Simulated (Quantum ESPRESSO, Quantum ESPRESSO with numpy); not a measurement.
## KI: electron mobility, acoustic against temperature, fitted and tested on a withheld row

System: KI, 1 K and 1 I in the cell, space group Fm-3m. Cell as run: a = 4.996, b = 4.996, c = 4.996 Å, angles 60.0, 60.0, 60.0°, 2 atoms. From the study “What limits the mobility in KI”.

Method: DFT LDA, scalar-relativistic, plane waves, PseudoDojo norm-conserving pseudopotentials (Quantum ESPRESSO 7.5). Settings shared by all rows: cutoff 72 Ry, fixed occupations. The continuum model cannot tell whether a carrier traps itself on a few atoms, as holes do in many halides and oxides. Two models stand side by side: the polaron model dresses the carrier and counts polar modes alone, while the relaxation-time model keeps the bare mass and adds acoustic and impurity scattering, so their mobilities need not agree. Hellwarth's formula also reads low where kT is well under the phonon energy, by about 3kT/2ħω. These are closed-form models on parabolic, isotropic bands, good for trends.

Models at n = N_ionised = 1e16 cm^-3; no intervalley or optical deformation scattering.

The table, with one value held back:

```csv
temperature (K),"electron mobility, acoustic (cm²/Vs)"
100,322000
150,175000
200,114000
300,62000
400,40300
500,28800
700,?
```

**Question.** What electron mobility, acoustic should the row at temperature = 700 K hold? Fit a suitable law to the other rows.

**Law.** Phonon-limited mobilities often follow a power of the temperature over a limited range, a straight line of ln μ against ln T. Only rows from 200 K up are used. In symbols, ln μ = c0 + c1 ln T, with electron mobility, acoustic in cm²/Vs.

**Fit.** Least squares on 4 rows: the means are 5.80205 for ln T and 10.8878 for ln μ; the sums about the means are Sxx = 0.469506 and Sxy = -0.704793. So c1 = Sxy/Sxx = -1.5011 and c0 = 10.8878 − c1 × 5.80205 = 19.597.

```csv
temperature (K),ln T,ln μ,computed,fit,computed − fit
200,5.2983,11.6440,114000,113973.6,26.4
300,5.7038,11.0349,62000,62008.4,-8.4
400,5.9915,10.6041,40300,40261.8,38.2
500,6.2146,10.2681,28800,28803.8,-3.8
```

The exponent is c1 = -1.5, so μ goes as T^-1.5 over this range. This recovers the T^(−3/2) law that the deformation-potential formula has built in.

**Prediction.** At temperature = 700 K, ln T = 6.5511, the fit gives ln μ = 9.7631, so the law predicts 17381.2 cm²/Vs. The computed value is 17400 cm²/Vs, 18.8 above the prediction. The row lies beyond the fitted rows, so this is an extrapolation.

Measured cost of this study's runs, whether or not they are used above (LDA, KI, 2 atoms, cutoff 72 Ry), on shared hosts:

| program | run | k-mesh | dense mesh | hardware | runs | wall time |
| --- | --- | --- | --- | --- | --- | --- |
| Quantum ESPRESSO's pw.x | SCF | 4×4×4 | – | 8 MPI ranks of Intel Xeon 6975P-C (Granite Rapids) | 7 | 2.3 to 3.9 s each |
| Quantum ESPRESSO's pw.x | SCF | 6×6×6 | – | 8 MPI ranks of Intel Xeon 6975P-C (Granite Rapids) | 1 | 4.1 s |
| Quantum ESPRESSO's pw.x | states at fixed density | 16×16×16 | 16×16×16 | 8 MPI ranks of Intel Xeon 6975P-C (Granite Rapids) | 1 | 25 s |
| Quantum ESPRESSO's pw.x | bands at fixed density | – | – | 8 MPI ranks of Intel Xeon 6975P-C (Granite Rapids) | 7 | 1.9 to 16 s each |
| Quantum ESPRESSO's ph.x | phonons by linear response | 6×6×6 | – | 8 MPI ranks of Intel Xeon 6975P-C (Granite Rapids) | 1 | 41 s |
| Quantum ESPRESSO's dynmat.x | zone-centre modes, IR and Raman | 6×6×6 | – | 1 thread of Intel Xeon 6975P-C (Granite Rapids) | 2 | 0.65 to 0.71 s each |

Each time is that of one step. Some steps read the files of earlier runs, which need not all be listed here.

[Launcher and loader lines and one remark on files are left out of these logs.]

[Logs are printed without paths, hosts, clocks, repeated set-up lines and the standing remarks that a program may print on its own settings, such as how far it seeks lower states.]

[Hosts, paths, dates, database ids (printed as entryN), source tags and the programs' standing remarks are cut or masked in the printed files.]
